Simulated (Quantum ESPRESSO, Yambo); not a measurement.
# Ga2O3 (R-3c): the gap under hydrostatic strain, part 2 of 2

Does PBE give the same change of gap under hydrostatic strain as G0W0? The case is Ga2O3 (R-3c).

Quantum ESPRESSO 7.5 and Yambo 5.3.0; PBE and many-body steps on it, plane waves. Known limits of the many-body steps: not at the basis limit; no spin-orbit coupling.

So far. Step 6 (G0W0, strain -1 %): The gap on the mesh goes from 3.21 eV to 4.76 eV, a correction of +1.55 eV.

## 7. G0W0, strain +1 %

Level of this step: G0W0 on PBE, plane waves, norm-conserving pseudopotentials (Yambo).

The cell differs from the one that the last finished run ended in (a 5.278 → 5.385 Å, b 5.278 → 5.385 Å, c 5.278 → 5.385 Å).

File gw3.in:

```
HF_and_locXC
gw0
dyson
ppa
em1d
rim_cut
RandQpts= 1000000
RandGvec= 1 RL
EXXRLvcs= 104 Ry
VXCRLvcs= 416 Ry
Chimod= "HARTREE"
% BndsRnXp
 1 | 126 |
%
NGsBlkXp= 199 RL
% LongDrXp
 1 | 1 | 1 |
%
% GbndRnge
 1 | 126 |
%
DysSolver= "n"
ExtendOut
PPAPntXp= 27.21138 eV
% QPkrange
 2 | 2 | 59 | 62 |
 1 | 1 | 59 | 62 |
%
```

Launch:

```
$ OMP_NUM_THREADS=2 mpirun -n 2 yambo -F gw3.in -J gw3 -C gw3 > gw3.log
```

Log:

```text
 Yambo, version 5.3.0

 [02] CORE Variables Setup
 =========================

  [... cell, symmetries and grids as in the set-up ...]

  [02.05] Energies & Occupations
  ==============================

  [X] === General ===
  [X] Electronic Temperature                        :  0.000000  0.000000 [eV K]
  [X] Bosonic    Temperature                        :  0.000000  0.000000 [eV K]
  [X] Finite Temperature mode                       : no
  [X] El. density                                   :  0.12011E+25 [cm-3]
[...]
Sx RL components                                 :  12159

   QP @ state[ 1 ] K range                          :  1  2
   QP @ state[ 1 ] b range                          :   59   62
   GF energies kind                                 : Perdew, Burke & Ernzerhof(X)+Perdew, Burke & Ernzerhof(C)
   GF WF`s kind                                     : Perdew, Burke & Ernzerhof(X)+Perdew, Burke & Ernzerhof(C)
   Xs energies kind                                 : Perdew, Burke & Ernzerhof(X)+Perdew, Burke & Ernzerhof(C)
   Xs WF`s kind                                     : Perdew, Burke & Ernzerhof(X)+Perdew, Burke & Ernzerhof(C)

 [11] Game Over & Game summary
```

Hardware: 2 MPI ranks of Arm Neoverse V2, shared host.

Numbers from this step:

```yaml
g0w0_gap_on_the_points_computed: 3.934 eV
starting_gap_on_the_mesh: 2.553 eV
k_of_the_valence_top: 0, 0, 0.25
k_of_the_conduction_bottom: 0, 0, 0
least_direct_g0w0_gap_on_the_computed_points: 4.112 eV
```

The gap on the mesh goes from 2.55 eV to 3.93 eV, a correction of +1.38 eV.

Again on this cell's own states.

## 8. G0W0, strain -2 %

The cell differs from the one that the last finished run ended in (a 5.385 → 5.225 Å, b 5.385 → 5.225 Å, c 5.385 → 5.225 Å).

gw4.in is the same as gw3.in of step 7.

Launch:

```
$ OMP_NUM_THREADS=2 mpirun -n 2 yambo -F gw4.in -J gw4 -C gw4 > gw4.log
```

Log:

```text
 Yambo, version 5.3.0

 [02] CORE Variables Setup
 =========================

  [... cell, symmetries and grids as in the set-up ...]

  [02.05] Energies & Occupations
  ==============================

  [X] === General ===
  [X] Electronic Temperature                        :  0.000000  0.000000 [eV K]
  [X] Bosonic    Temperature                        :  0.000000  0.000000 [eV K]
  [X] Finite Temperature mode                       : no
  [X] El. density                                   :  0.13148E+25 [cm-3]
[...]
Sx RL components                                 :  10971

   QP @ state[ 1 ] K range                          :  1  2
   QP @ state[ 1 ] b range                          :   59   62
   GF energies kind                                 : Perdew, Burke & Ernzerhof(X)+Perdew, Burke & Ernzerhof(C)
   GF WF`s kind                                     : Perdew, Burke & Ernzerhof(X)+Perdew, Burke & Ernzerhof(C)
   Xs energies kind                                 : Perdew, Burke & Ernzerhof(X)+Perdew, Burke & Ernzerhof(C)
   Xs WF`s kind                                     : Perdew, Burke & Ernzerhof(X)+Perdew, Burke & Ernzerhof(C)

 [11] Game Over & Game summary
```

Numbers from this step:

* G0W0 gap on the points computed: 5.191 eV
* starting gap on the mesh: 3.554 eV
* k of the valence top: 0, 0, 0.25
* k of the conduction bottom: 0, 0, 0
* least direct G0W0 gap on the computed points: 5.419 eV

The gap on the mesh goes from 3.55 eV to 5.19 eV, a correction of +1.64 eV.

Again on this cell's own states.

## 9. G0W0, strain +2 %

The cell differs from the one that the last finished run ended in (a 5.225 → 5.438 Å, b 5.225 → 5.438 Å, c 5.225 → 5.438 Å).

gw5.in is the same as gw4.in of step 8.

Launch:

```
$ OMP_NUM_THREADS=2 mpirun -n 2 yambo -F gw5.in -J gw5 -C gw5 > gw5.log
```

Log:

```text
 Yambo, version 5.3.0

 [02] CORE Variables Setup
 =========================

  [... cell, symmetries and grids as in the set-up ...]

  [02.05] Energies & Occupations
  ==============================

  [X] === General ===
  [X] Electronic Temperature                        :  0.000000  0.000000 [eV K]
  [X] Bosonic    Temperature                        :  0.000000  0.000000 [eV K]
  [X] Finite Temperature mode                       : no
  [X] El. density                                   :  0.11661E+25 [cm-3]
[...]
Sx RL components                                 :  12467

   QP @ state[ 1 ] K range                          :  1  2
   QP @ state[ 1 ] b range                          :   59   62
   GF energies kind                                 : Perdew, Burke & Ernzerhof(X)+Perdew, Burke & Ernzerhof(C)
   GF WF`s kind                                     : Perdew, Burke & Ernzerhof(X)+Perdew, Burke & Ernzerhof(C)
   Xs energies kind                                 : Perdew, Burke & Ernzerhof(X)+Perdew, Burke & Ernzerhof(C)
   Xs WF`s kind                                     : Perdew, Burke & Ernzerhof(X)+Perdew, Burke & Ernzerhof(C)

 [11] Game Over & Game summary
```

Numbers from this step:

- G0W0 gap on the points computed: 3.536 eV
- starting gap on the mesh: 2.247 eV
- k of the valence top: 0, 0, 0.25
- k of the conduction bottom: 0, 0, 0
- least direct G0W0 gap on the computed points: 3.701 eV

The gap on the mesh goes from 2.25 eV to 3.54 eV, a correction of +1.29 eV.

Again on this cell's own states.

## 10. The series

One mesh (4×4×4), Godby-Needs plasmon pole, 126 bands in every cell; hydrostatic strain per length. Fractional positions are the same in all cells, though this structure has free coordinates, so these are clamped-ion slopes.

| strain (%) | PBE gap (eV) | G0W0 gap (eV) | least direct G0W0 gap (eV) | G0W0 edges |
| --- | --- | --- | --- | --- |
| -2 | 3.554 | 5.191 | 5.419 | (0.000, 0.000, 0.250) to Γ |
| -1 | 3.207 | 4.760 | 4.970 | (0.000, 0.000, 0.250) to Γ |
| +0 | 2.874 | 4.341 | 4.534 | (0.000, 0.000, 0.250) to Γ |
| +1 | 2.553 | 3.934 | 4.112 | (0.000, 0.000, 0.250) to Γ |
| +2 | 2.247 | 3.536 | 3.701 | (0.000, 0.000, 0.250) to Γ |

## 11. Outcome

```json
{
  "slope under compression": "−340 (PBE) and −425 (G0W0) meV per %",
  "slope under tension": "−314 (PBE) and −402 (G0W0) meV per %",
  "ions": "clamped: fractional positions held",
  "GW settings, unstrained cell": "4×4×4 mesh, 126 bands",
  "known limits": "not at the basis limit; no spin-orbit coupling"
}
```

What this shows: On the side of compression the slopes of gap against strain are −340 (PBE) and −425 (G0W0) meV per %. On the side of tension the slopes of gap against strain are −314 (PBE) and −402 (G0W0) meV per %. One line through all points gives volume deformation potentials of -10.90 eV (PBE) and -13.79 eV (G0W0). Gaps are read on the mesh, so a valley between its points is missed. Bands and cutoff are finite, so the gap is not at the basis limit. The miss can reach some tenths of an eV and take either sign; the mesh is an error of its own. In the G0W0 run levels were corrected at 2 k points alone, so a gap called «on the mesh» is the least over those, and an edge elsewhere would be missed. The many-body steps are scalar-relativistic: spin-orbit coupling is not in them.

[Paths, hosts, dates, memory and timing lines, banners, echoed tables and standing remarks are left out of the program output.]

[Logs are printed without paths, hosts, clocks, repeated set-up lines and the standing remarks that a program may print on its own settings, such as how far it seeks lower states.]

[Runs of the session that timed out or met a known fault of the program may be left out.]

[Hosts, paths, dates, database ids (printed as entryN), source tags and the programs' standing remarks are cut or masked in the printed files.]
